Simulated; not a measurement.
**Cost against accuracy in the optics of BaO**

Aim: to see which settings the spectrum of BaO depends on, and what each costs. The cell comes from an older database entry, whose edges can differ from later determinations, mostly by under a per cent.

Main program and level: unnamed code; DFT, PBE, plane-wave PAW, default files, scalar-relativistic, independent-particle optical response without local fields.

Most raw output is cut from this account.

The database entry behind the starting cell differs from later determinations by our own check (about 0.7 % short), so it need not match the best structure at ambient conditions.

**1. Starting point**

It takes space group Fm-3m (No. 225, cubic). Conventional cell: a = 5.500 Å, b = 5.500 Å, c = 5.500 Å, α = 90.00°, β = 90.00°, γ = 90.00°. Ba has 6 O at 2.75 Å nearest. Nearest to O lie 6 Ba at 2.75 Å. Farther neighbours and most contacts between anions are not listed.

**2. Spectrum**

With the density converged, the vertical transitions are summed over the zone.

input.yaml reads:

```yaml
crystal:
  lattice:
    - [0.0, 2.75, 2.75]
    - [2.75, 0.0, 2.75]
    - [2.75, 2.75, 0.0]
  atoms:
    - { symbol: Ba, position: [0.0, 0.0, 0.0] }
    - { symbol: O, position: [0.5, 0.5, 0.5] }
kpoints:
  mp_grid: { grid: [7, 7, 7] }
scf:
  occupations: { method: fixed }
hamiltonian:
  xc: pbe
  pseudopotentials: { kind: paw }
output:
  optics:
    e_range: [0, 22]
    de: 0.05
    sigma: 0.1
    nscf_kmesh: { grid: [12, 12, 12] }
    bands: { spectra_wanted_up_to: 22 }
```

On the command line:

```sh
$ dft run input.yaml --threads 4 --pin off --max-ram 8192MiB --backend cpu --events-out ev --progress --plain --runs-dir out
```

The job ended after 3.4 s (4 threads of Intel Xeon 6975P-C (Granite Rapids), shared host; peak memory 0.78 GiB).

Read-outs, printed or worked out from the files:

```
electronic dielectric constant ε∞, mean over x, y and z (by symmetry where fewer were run)                                                          : 4.401
absorption onset, first axis (α over 10⁴ cm⁻¹, or the direct gap if that lies higher)                                                               : 2.239 eV
main peak of Im epsilon, first axis                                                                                                                 : 7.793 eV
centre of weight of the strongest loss peak in the window                                                                                           : 11.52 eV
photocurrent from vertical transitions in a film 500 nm thick on a perfect mirror (two passes), AM1.5G, no front reflection, all carriers collected : 10.21 mA/cm²
least direct gap on the mesh                                                                                                                        : 1.968 eV
bands summed                                                                                                                                        : 31
spectra valid up to                                                                                                                                 : 26.04 eV
program's estimate of the k-sum error in Im epsilon                                                                                                 : 0.21 %
electrons in the f-sum                                                                                                                              : 12.85
```

The Im ε, any direction has structure finer than the step of the table below, so its rows give means over 0.5 eV, whole bins alone (the curve runs from 0 to 22 eV). Peaks (eV: height): 6.50: 5.70, 7.80: 7.73, 10.50: 2.88, 14.65: 3.54, 18.45: 3.44, 21.20: 3.35.

Im ε, any direction against photon energy; means over each step:

```
photon energy (eV)  Im ε, any direction
               1.5                    0
               2.0               0.0269
               2.5                0.618
               3.0                0.827
               3.5                0.873
               4.0                0.938
               4.5                 1.41
               5.0                 1.83
               5.5                 2.42
               6.0                 3.17
               6.5                 5.16
               7.0                 4.55
               7.5                 6.00
               8.0                 6.22
               8.5                 4.66
               9.0                 4.02
               9.5                 2.56
              10.0                 2.11
              10.5                 2.64
              11.0                 1.77
              11.5                0.990
              12.0                0.571
              12.5                0.142
              13.0                0.784
              13.5                 2.26
              14.0                 2.68
              14.5                 3.18
              15.0                 2.79
              15.5                 2.56
              16.0                 2.27
              16.5                 2.79
              17.0                 2.49
              17.5                 2.38
              18.0                 3.00
              18.5                 3.28
              19.0                 2.25
              19.5                 1.97
              20.0                 1.52
              20.5                 1.76
              21.0                 2.52
              21.5                 2.14
```

**3. Sum at the mesh points, 11×11×11**

Without k·p interpolation the sum runs over the mesh points alone, as most programs do it; it is cheaper and noisier.

Edit input.yaml of step 2 so:

```diff
@@ -20,3 +20,4 @@
     sigma: 0.1
-    nscf_kmesh: { grid: [12, 12, 12] }
+    nscf_kmesh: { grid: [11, 11, 11] }
+    kdotp_interpolation: "off"
     bands: { spectra_wanted_up_to: 22 }
```

Elapsed: 1.6 s, on 4 threads; peak memory 0.37 GiB; 5 s of CPU time.

This step gave:

* least direct gap on the mesh: 2.101 eV
* bands summed: 30
* spectra valid up to: 24.17 eV
* electrons in the f-sum: 12.72

The sum runs over mesh points 0.18 Å⁻¹ apart with no interpolation, so peaks are partly noise of the mesh and static values carry its error.

The Im ε has structure finer than the step of the table below, so its rows give means over 0.5 eV, whole bins alone (the curve runs from 0 to 22 eV). Peaks (eV: height): base run 6.50: 5.70, 7.80: 7.73, 10.50: 2.88, 14.65: 3.54, 18.45: 3.44, 21.20: 3.35; sum at the mesh points, 11×11×11 5.95: 4.51, 6.70: 6.75, 7.55: 7.54, 7.95: 7.68, 8.40: 5.73, 16.45: 4.15, 18.35: 3.92.

The runs together. Im ε against photon energy; means over each step:

```
photon energy (eV)  base run  sum at the mesh points, 11×11×11
               1.5         0                                 0
               2.0    0.0269                            0.0531
               2.5     0.618                             0.696
               3.0     0.827                             0.738
               3.5     0.873                             0.735
               4.0     0.938                              1.13
               4.5      1.41                              1.51
               5.0      1.83                              1.54
               5.5      2.42                              2.43
               6.0      3.17                              3.32
               6.5      5.16                              5.20
               7.0      4.55                              4.44
               7.5      6.00                              6.19
               8.0      6.22                              5.85
               8.5      4.66                              4.97
               9.0      4.02                              3.92
               9.5      2.56                              2.67
              10.0      2.11                              2.03
              10.5      2.64                              2.59
              11.0      1.77                              1.79
              11.5     0.990                             0.994
              12.0     0.571                             0.554
              12.5     0.142                             0.161
              13.0     0.784                             0.807
              13.5      2.26                              2.25
              14.0      2.68                              2.56
              14.5      3.18                              3.26
              15.0      2.79                              2.84
              15.5      2.56                              2.65
              16.0      2.27                              1.88
              16.5      2.79                              3.16
              17.0      2.49                              2.41
              17.5      2.38                              2.35
              18.0      3.00                              2.91
              18.5      3.28                              3.32
              19.0      2.25                              2.29
              19.5      1.97                              1.93
              20.0      1.52                              1.58
              20.5      1.76                              1.73
              21.0      2.52                              2.55
              21.5      2.14                              2.14
```

ε∞ stays at 4.40 and the least direct gap goes from 1.97 to 2.10 eV, in 48 % of the base run's time.

**4. Norm-conserving files**

The geometry of step 2 again, with the potentials and the cutoff changed.

Another family of potentials for the same physics.

This step: DFT, PBE, plane waves, norm-conserving files, scalar-relativistic, independent-particle optical response without local fields.

input.yaml, the sections that differ from step 3:

```yaml
hamiltonian:
  xc: pbe
  pseudopotentials: { kind: nc }
output:
  optics:
    e_range: [0, 22]
    de: 0.05
    sigma: 0.1
    nscf_kmesh: { grid: [12, 12, 12] }
    bands: { spectra_wanted_up_to: 22 }
# crystal, kpoints, scf: as in step 3
```

The cutoff isn't typed and follows the default for these files.

It took 8.5 s on 4 threads; peak memory 1 GiB; 32 s of CPU time.

Numbers from this step:

```
electronic dielectric constant ε∞, mean over x, y and z (by symmetry where fewer were run)                                                          : 4.416
absorption onset, first axis (α over 10⁴ cm⁻¹, or the direct gap if that lies higher)                                                               : 2.241 eV
main peak of Im epsilon, first axis                                                                                                                 : 7.796 eV
centre of weight of the strongest loss peak in the window                                                                                           : 11.49 eV
photocurrent from vertical transitions in a film 500 nm thick on a perfect mirror (two passes), AM1.5G, no front reflection, all carriers collected : 10.18 mA/cm²
least direct gap on the mesh                                                                                                                        : 1.970 eV
bands summed                                                                                                                                        : 31
spectra valid up to                                                                                                                                 : 26.09 eV
program's estimate of the k-sum error in Im epsilon                                                                                                 : 0.2 %
electrons in the f-sum                                                                                                                              : 13.10
```

The Im ε has structure finer than the step of the table below, so its rows give means over 0.5 eV, whole bins alone (the curve runs from 0 to 22 eV). Peaks (eV: height): base run 6.50: 5.70, 7.80: 7.73, 10.50: 2.88, 14.65: 3.54, 18.45: 3.44, 21.20: 3.35; norm-conserving files 6.50: 5.68, 7.80: 7.75, 10.50: 2.96, 14.65: 3.60, 18.50: 3.54, 21.15: 3.58.

The runs together. The Im ε by photon energy; means over each step:

```
photon energy (eV)  base run  norm-conserving files
               1.5         0                      0
               2.0    0.0269                 0.0264
               2.5     0.618                  0.610
               3.0     0.827                  0.817
               3.5     0.873                  0.862
               4.0     0.938                  0.927
               4.5      1.41                   1.40
               5.0      1.83                   1.82
               5.5      2.42                   2.41
               6.0      3.17                   3.16
               6.5      5.16                   5.14
               7.0      4.55                   4.54
               7.5      6.00                   5.99
               8.0      6.22                   6.26
               8.5      4.66                   4.70
               9.0      4.02                   4.07
               9.5      2.56                   2.58
              10.0      2.11                   2.15
              10.5      2.64                   2.68
              11.0      1.77                   1.73
              11.5     0.990                  0.926
              12.0     0.571                  0.492
              12.5     0.142                  0.136
              13.0     0.784                  0.790
              13.5      2.26                   2.32
              14.0      2.68                   2.69
              14.5      3.18                   3.23
              15.0      2.79                   2.84
              15.5      2.56                   2.61
              16.0      2.27                   2.30
              16.5      2.79                   2.85
              17.0      2.49                   2.55
              17.5      2.38                   2.43
              18.0      3.00                   3.08
              18.5      3.28                   3.39
              19.0      2.25                   2.34
              19.5      1.97                   2.06
              20.0      1.52                   1.50
              20.5      1.76                   1.88
              21.0      2.52                   2.70
              21.5      2.14                   2.17
```

ε∞ goes from 4.40 to 4.42, the least direct gap stays at 1.97 eV, the onset stays at 2.24 eV and the main peak hardly moves (7.793 to 7.796 eV), at 2.5 times the base run's time.

**5. All-electron LAPW**

An all-electron basis checks the pseudopotential approximation; it sums at mesh points, without interpolation.

This step: DFT, PBE, all-electron LAPW, scalar-relativistic, independent-particle optical response without local fields.

Edit input.yaml of step 4 so:

```diff
@@ -14,3 +14,3 @@
   xc: pbe
-  pseudopotentials: { kind: nc }
+  pseudopotentials: { kind: all_electron, lapw: {} }
 output:
```

The job ended after 6 s (4 threads; peak memory 0.41 GiB).

This step gave:

* electronic dielectric constant ε∞, mean over x, y and z (by symmetry where fewer were run): 4.417
* centre of weight of the strongest loss peak in the window: 11.51 eV
* least direct gap on the mesh: 1.968 eV
* bands summed: 52
* spectra valid up to: 37.73 eV
* electrons in the f-sum: 23.60

The sum runs over mesh points 0.16 Å⁻¹ apart with no interpolation, so peaks are partly noise of the mesh and static values carry its error.

The Im ε has structure finer than the step of the table below, so its rows give means over 0.5 eV, whole bins alone (the curve runs from 0 to 22 eV). Peaks (eV: height): base run 6.50: 5.70, 7.80: 7.73, 10.50: 2.88, 14.65: 3.54, 18.45: 3.44, 21.20: 3.35; all-electron LAPW 6.65: 6.37, 7.40: 6.35, 7.80: 9.57, 8.55: 5.66, 14.50: 3.59, 18.15: 3.62, 21.15: 3.27.

The runs together. Im ε against photon energy; means over each step:

```
photon energy (eV)  base run  all-electron LAPW
               1.5         0                  0
               2.0    0.0269             0.0387
               2.5     0.618              0.593
               3.0     0.827              0.774
               3.5     0.873              0.940
               4.0     0.938              0.939
               4.5      1.41               1.46
               5.0      1.83               1.84
               5.5      2.42               2.26
               6.0      3.17               3.27
               6.5      5.16               5.25
               7.0      4.55               4.44
               7.5      6.00               5.69
               8.0      6.22               6.55
               8.5      4.66               4.75
               9.0      4.02               3.82
               9.5      2.56               2.67
              10.0      2.11               2.12
              10.5      2.64               2.65
              11.0      1.77               1.76
              11.5     0.990              0.989
              12.0     0.571              0.560
              12.5     0.142              0.126
              13.0     0.784              0.848
              13.5      2.26               2.20
              14.0      2.68               2.69
              14.5      3.18               3.16
              15.0      2.79               2.85
              15.5      2.56               2.52
              16.0      2.27               2.22
              16.5      2.79               2.81
              17.0      2.49               2.51
              17.5      2.38               2.41
              18.0      3.00               3.04
              18.5      3.28               3.25
              19.0      2.25               2.23
              19.5      1.97               2.01
              20.0      1.52               1.44
              20.5      1.76               1.80
              21.0      2.52               2.57
              21.5      2.14               2.10
```

ε∞ goes from 4.40 to 4.42, the least direct gap stays at 1.97 eV and the centre of weight of the strongest loss peak stays at 11.5 eV, at 1.8 times the base run's time. This run lacks the estimate for the higher bands; the summed bands alone gave 4.36 in the other. Part of this change is the error of a sum at mesh points without interpolation, not the method.

**6. Cost and result**

Times are for 4 threads of Intel Xeon 6975P-C (Granite Rapids), shared host. Results by setting:

```
no.                                                 run  least direct gap on the mesh (eV)  electronic dielectric constant ε∞, mean over x, y and z (by symmetry where fewer were run)   time  memory (GiB)
  1                                            spectrum                              1.968                                                                                       4.401  3.4 s          0.78
  2  sum at the mesh points, 11×11×11 (k not converged)                              2.101                                                                                       4.401  1.6 s          0.37
  3                               norm-conserving files                              1.970                                                                                       4.416  8.5 s           1.0
  4                 all-electron LAPW (k not converged)                              1.968                                                                                       4.417    6 s          0.41
```

**7. What came out**

- electronic dielectric constant ε∞, mean over x, y and z (by symmetry where fewer were run) (independent particles): 4.40
- absorption onset, first axis (α over 10⁴ cm⁻¹, or the direct gap if that lies higher): 2.24 eV
- main peak of Im epsilon, first axis: 7.79 eV
- centre of weight of the strongest loss peak in the window, first axis: 11.5 eV
- photocurrent from vertical transitions in a film 500 nm thick on a perfect mirror (two passes), AM1.5G, no front reflection, all carriers collected: 10.2 mA/cm²

What this shows: ε∞ moves most in “all-electron LAPW, against the summed bands alone” (+1 %, partly through the sum over k). It changes by under 1 % in “norm-conserving files” and “sum at the mesh points, 11×11×11”. The absorption coefficient passes 10⁴ cm⁻¹ at 2.24 eV, inside the visible range. Across the runs of step 6 the least direct gap on the mesh runs from 1.97 eV (spectrum) to 2.10 eV (sum at the mesh points, 11×11×11 (k not converged)), while the wall time spans a factor of 5.2. Excitons and phonon-assisted transitions are missing, and so are local fields; PBE gaps are as a rule too small, which pulls the onset down and ε∞ up. In the base run ε includes the program's bounded estimate of what the bands above those summed add. Spin-orbit coupling is left out although heavy atoms are present.

[Logs are printed without paths, hosts, clocks, repeated set-up lines and the standing remarks that a program may print on its own settings, such as how far it seeks lower states.]

[Hosts, paths, dates, database ids (printed as entryN), source tags and the programs' standing remarks are cut or masked in the printed files.]
